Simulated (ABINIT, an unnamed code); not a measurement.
# SrCd2P2 (P-3m1): bands and cutoff in G0W0 with ABINIT

Aim: raise bands and screening cutoff together for SrCd2P2 (P-3m1) and follow gap and time.

Method: LDA and many-body steps on it, plane waves, in ABINIT 10.8.3.

Most raw output is cut from this account.

## (1) Starting point

Symmetry: P-3m1, No. 164, trigonal system. Conventional cell: a = 4.360 Å, b = 4.360 Å, c = 7.312 Å, α = 90.00°, β = 90.00°, γ = 120.00°. Sr has 6 P at 3.13 Å nearest. Nearest to Cd lie 4 P at 2.64 to 2.78 Å. Nearest to P lie 4 Cd at 2.64 to 2.78 Å and 3 Sr at 3.13 Å. Farther neighbours are not listed.

The cell and positions are those that the Materials Project relaxed with its own functionals (PBE, PBE+U or r2SCAN), kept fixed.

## (2) Empty states on the mesh, 3×3×2 mesh, 333 bands

This step: ABINIT 10.8.3; DFT, LDA, plane waves, norm-conserving pseudopotentials.

The sums over transitions need many empty states on a uniform mesh; this step solves for them.

run.abi

```
acell 3*1.0 Angstrom
rprim 
  4.359522220972 0.000000000007 0.000000000000
  -2.179761110492 3.775456991721 0.000000000000
  0.000000000000 0.000000000000 7.311534070000
ntypat 3
znucl 38 48 15
natom 5
typat 1 2 2 3 3
xred 
  0.000000000000 0.000000000000 0.000000000000
  0.333333333333 0.666666666667 0.634871280000
  0.666666666667 0.333333333333 0.365128720000
  0.666666666667 0.333333333333 0.745674790000
  0.333333333333 0.666666666667 0.254325210000
pp_dirpath "pseudos"
pseudos "Sr.upf, Cd.upf, P.upf"
ecut 47
ngkpt 3 3 2
nshiftk 1
shiftk 0 0 0
kptopt 1
chksymbreak 0
iscf -2
irdden 1
istwfk *1
nband 333
nbdbuf 30
tolwfr 1e-09
nstep 60
prtvol 0
indata_prefix "in"
outdata_prefix "out"
tmpdata_prefix "tmp"
```

Started as:

```
$ OMP_NUM_THREADS=1 mpirun -n 6 abinit run.abi > log
```

Elapsed: 7.2 min, on 6 MPI ranks of Intel Xeon at 2.60GHz (Ice Lake), shared host; peak memory 1 GiB; 43 min of CPU time.

This step gave:

```yaml
gap: 0.5089 eV
k_of_the_valence_top: 0, 0, 0
k_of_the_conduction_bottom: 0, 0, 0
least_direct_gap: 0.5089 eV
k_points_computed: 6
lowest_point_of_the_top_converged_band_above_the_valence_top: 88.0857 eV
```

On this mesh the gap is 0.509 eV.

The density comes from a self-consistent run that is not shown.

## (3) Screening, 3×3×2 mesh, 64 bands, screening to 76.2 eV

The RPA dielectric matrix is built and inverted for each q.

This step: RPA screening on LDA, plane waves, norm-conserving pseudopotentials.

Changes to run.abi since step 2:

```diff
@@ -23,10 +23,11 @@
 chksymbreak 0
-iscf -2
-irdden 1
 istwfk *1
-nband 333
-nbdbuf 30
-tolwfr 1e-09
-nstep 60
-prtvol 0
+occopt 1
+irdwfk 1
+optdriver 3
+nband 64
+ecuteps 2.8
+inclvkb 2
+awtr 1
+symchi 1
 indata_prefix "in"
```

Started as:

```
$ OMP_NUM_THREADS=1 mpirun -n 8 abinit run.abi > log
```

Elapsed: 20 s, on 8 MPI ranks; peak memory 2.5 GiB; 2.7 min of CPU time.

Numbers from this step:

| Property | Result |
| --- | --- |
| ε∞ with local fields, on this mesh, along the program's q direction | 95.75 |
| the same without local fields | 104.0 |
| plasma frequency | 26.22 eV |
| plane waves in the screening matrix | 161 |

Local fields lower ε∞ by 8 %. The value itself is an artefact of the mesh, where one narrow direct gap carries too much weight.

## (4) 64 bands, 76.2 eV

The self-energy is evaluated for the states that the input lists, and the levels follow from it, in one-shot runs by the linearised quasiparticle equation.

This step: G0W0 on LDA, plane waves, norm-conserving pseudopotentials.

Changes to run.abi since step 3:

```diff
@@ -26,8 +26,15 @@
 irdwfk 1
-optdriver 3
+optdriver 4
 nband 64
+gwcalctyp 0
+ecutsigx 47
+symsigma 1
+nkptgw 1
+kptgw 
+  0.0000000000 0.0000000000 0.0000000000
+bdgw 
+  29 32
 ecuteps 2.8
-inclvkb 2
-awtr 1
-symchi 1
+irdscr 1
+ppmodel 1
 indata_prefix "in"
```

Elapsed: 5.8 s, on 8 MPI ranks; peak memory 0.41 GiB; 45 s of CPU time.

Numbers from this step:

```
G0W0 gap on the points computed              : 1.251 eV
starting gap on the mesh                     : 0.5089 eV
k of the valence top                         : 0, 0, 0
k of the conduction bottom                   : 0, 0, 0
Z at the valence top                         : 0.779
Z at the conduction bottom                   : 0.796
least direct G0W0 gap on the computed points : 1.251 eV
```

The gap on the mesh goes from 0.51 eV to 1.25 eV, a correction of +0.74 eV.

## (5) Screening, 3×3×2 mesh, 141 bands, screening to 141.5 eV

This step: RPA screening on LDA, plane waves, norm-conserving pseudopotentials.

Changes to run.abi since step 4:

```diff
@@ -26,15 +26,8 @@
 irdwfk 1
-optdriver 4
-nband 64
-gwcalctyp 0
-ecutsigx 47
-symsigma 1
-nkptgw 1
-kptgw 
-  0.0000000000 0.0000000000 0.0000000000
-bdgw 
-  29 32
-ecuteps 2.8
-irdscr 1
-ppmodel 1
+optdriver 3
+nband 141
+ecuteps 5.2
+inclvkb 2
+awtr 1
+symchi 1
 indata_prefix "in"
```

Elapsed: 69 s, on 8 MPI ranks; peak memory 3.4 GiB; 9.2 min of CPU time.

Numbers from this step:

- ε∞ with local fields, on this mesh, along the program's q direction: 96.24
- the same without local fields: 104.1
- plasma frequency: 26.22 eV
- plane waves in the screening matrix: 465

## (6) 141 bands, 141.5 eV

This step: G0W0 on LDA, plane waves, norm-conserving pseudopotentials.

Changes to run.abi since step 5:

```diff
@@ -26,8 +26,15 @@
 irdwfk 1
-optdriver 3
+optdriver 4
 nband 141
+gwcalctyp 0
+ecutsigx 47
+symsigma 1
+nkptgw 1
+kptgw 
+  0.0000000000 0.0000000000 0.0000000000
+bdgw 
+  29 32
 ecuteps 5.2
-inclvkb 2
-awtr 1
-symchi 1
+irdscr 1
+ppmodel 1
 indata_prefix "in"
```

It took 9.8 s on 8 MPI ranks; peak memory 2.5 GiB; 76 s of CPU time.

Numbers from this step:

```
G0W0 gap on the points computed              : 1.186 eV
starting gap on the mesh                     : 0.5089 eV
k of the valence top                         : 0, 0, 0
k of the conduction bottom                   : 0, 0, 0
Z at the valence top                         : 0.778
Z at the conduction bottom                   : 0.794
least direct G0W0 gap on the computed points : 1.186 eV
```

Against G0W0 in ABINIT (3×3×2 mesh, 64 bands, screening to 76.2 eV, Godby-Needs plasmon pole), the gap moves by −0.065 eV.

## (7) Screening, 3×3×2 mesh, 303 bands, screening to 217.7 eV

This step: RPA screening on LDA, plane waves, norm-conserving pseudopotentials.

Changes to run.abi since step 6:

```diff
@@ -26,15 +26,8 @@
 irdwfk 1
-optdriver 4
-nband 141
-gwcalctyp 0
-ecutsigx 47
-symsigma 1
-nkptgw 1
-kptgw 
-  0.0000000000 0.0000000000 0.0000000000
-bdgw 
-  29 32
-ecuteps 5.2
-irdscr 1
-ppmodel 1
+optdriver 3
+nband 303
+ecuteps 8
+inclvkb 2
+awtr 1
+symchi 1
 indata_prefix "in"
```

The job ended after 4.5 min (8 MPI ranks; peak memory 5.1 GiB).

Numbers from this step:

```yaml
eps_infinity_with_local_fields_on_this_mesh_along_the_program_s_q_direction: 96.40
the_same_without_local_fields: 104.2
plasma_frequency: 26.22 eV
plane_waves_in_the_screening_matrix: 881
```

## (8) 303 bands, 217.7 eV

This step: G0W0 on LDA, plane waves, norm-conserving pseudopotentials.

Changes to run.abi since step 7:

```diff
@@ -26,8 +26,15 @@
 irdwfk 1
-optdriver 3
+optdriver 4
 nband 303
+gwcalctyp 0
+ecutsigx 47
+symsigma 1
+nkptgw 1
+kptgw 
+  0.0000000000 0.0000000000 0.0000000000
+bdgw 
+  29 32
 ecuteps 8
-inclvkb 2
-awtr 1
-symchi 1
+irdscr 1
+ppmodel 1
 indata_prefix "in"
```

Wall time 37 s (8 MPI ranks); peak memory 5.5 GiB.

This step gave:

| Property | Result |
| --- | --- |
| G0W0 gap on the points computed | 1.217 eV |
| starting gap on the mesh | 0.5089 eV |
| k of the valence top | 0, 0, 0 |
| k of the conduction bottom | 0, 0, 0 |
| least direct G0W0 gap on the computed points | 1.217 eV |

Against G0W0 in ABINIT (3×3×2 mesh, 141 bands, screening to 141.5 eV, Godby-Needs plasmon pole), the gap moves by +0.031 eV.

## (9) Side by side

Times are wall times on 8 MPI ranks of Intel Xeon at 2.60GHz (Ice Lake), shared host, good to a factor of about two. A run's time includes the screening step that it read.

```
                run   mesh  bands  screening cutoff (eV)  DFT gap (eV)  gap on the mesh (eV)  direct (eV)  ε∞ used     time
  64 bands, 76.2 eV  3×3×2     64                   76.2         0.509                 1.251        1.251    95.75     26 s
141 bands, 141.5 eV  3×3×2    141                  141.5         0.509                 1.186        1.186    96.24     79 s
303 bands, 217.7 eV  3×3×2    303                  217.7         0.509                 1.217        1.217    96.40  5.1 min
```

## (10) What came out

| Property | Result |
| --- | --- |
| 64 bands, 76.2 eV | 1.251 eV |
| 141 bands, 141.5 eV | 1.186 eV |
| 303 bands, 217.7 eV | 1.217 eV |
| known limits | not at the basis limit; screening runs away on this mesh; no spin-orbit coupling; coarse k mesh |

From the first rung to the last the gap moves by −0.03 eV for 12 times the time. The gap turns back along the series, so no limit is drawn from it. In the G0W0 runs levels were corrected at 1 k point alone, so a gap called «on the mesh» is the least over those, and an edge elsewhere would be missed. The 3×3×2 mesh is coarse for this cell, which bears on the long-range parts of exchange and screening. On this mesh the RPA ε∞ passes 90, more than nearly any semiconductor shows; a coarse mesh does this where one point with a narrow direct gap carries much weight. The screening is then too strong, and the G0W0 gap should not be taken as the material's. The many-body steps are scalar-relativistic: spin-orbit coupling is not in them.

[Paths, hosts, dates, memory and timing lines, banners, echoed tables and standing remarks are left out of the program output.]

[Logs are printed without paths, hosts, clocks, repeated set-up lines and the standing remarks that a program may print on its own settings, such as how far it seeks lower states.]

[Runs of the session that timed out or met a known fault of the program may be left out.]

[Hosts, paths, dates, database ids (printed as entryN), source tags and the programs' standing remarks are cut or masked in the printed files.]

[G0W0 gaps are taken among the corrected bands and points alone; a level outside them can change the order at an edge.]

[Where the unnamed code stands beside ABINIT at settings called matched, ABINIT's density can come from a denser mesh and the files from another edition; pairs whose starting gaps differed by over 0.03 eV were left out, so agreement reads better than it is.]
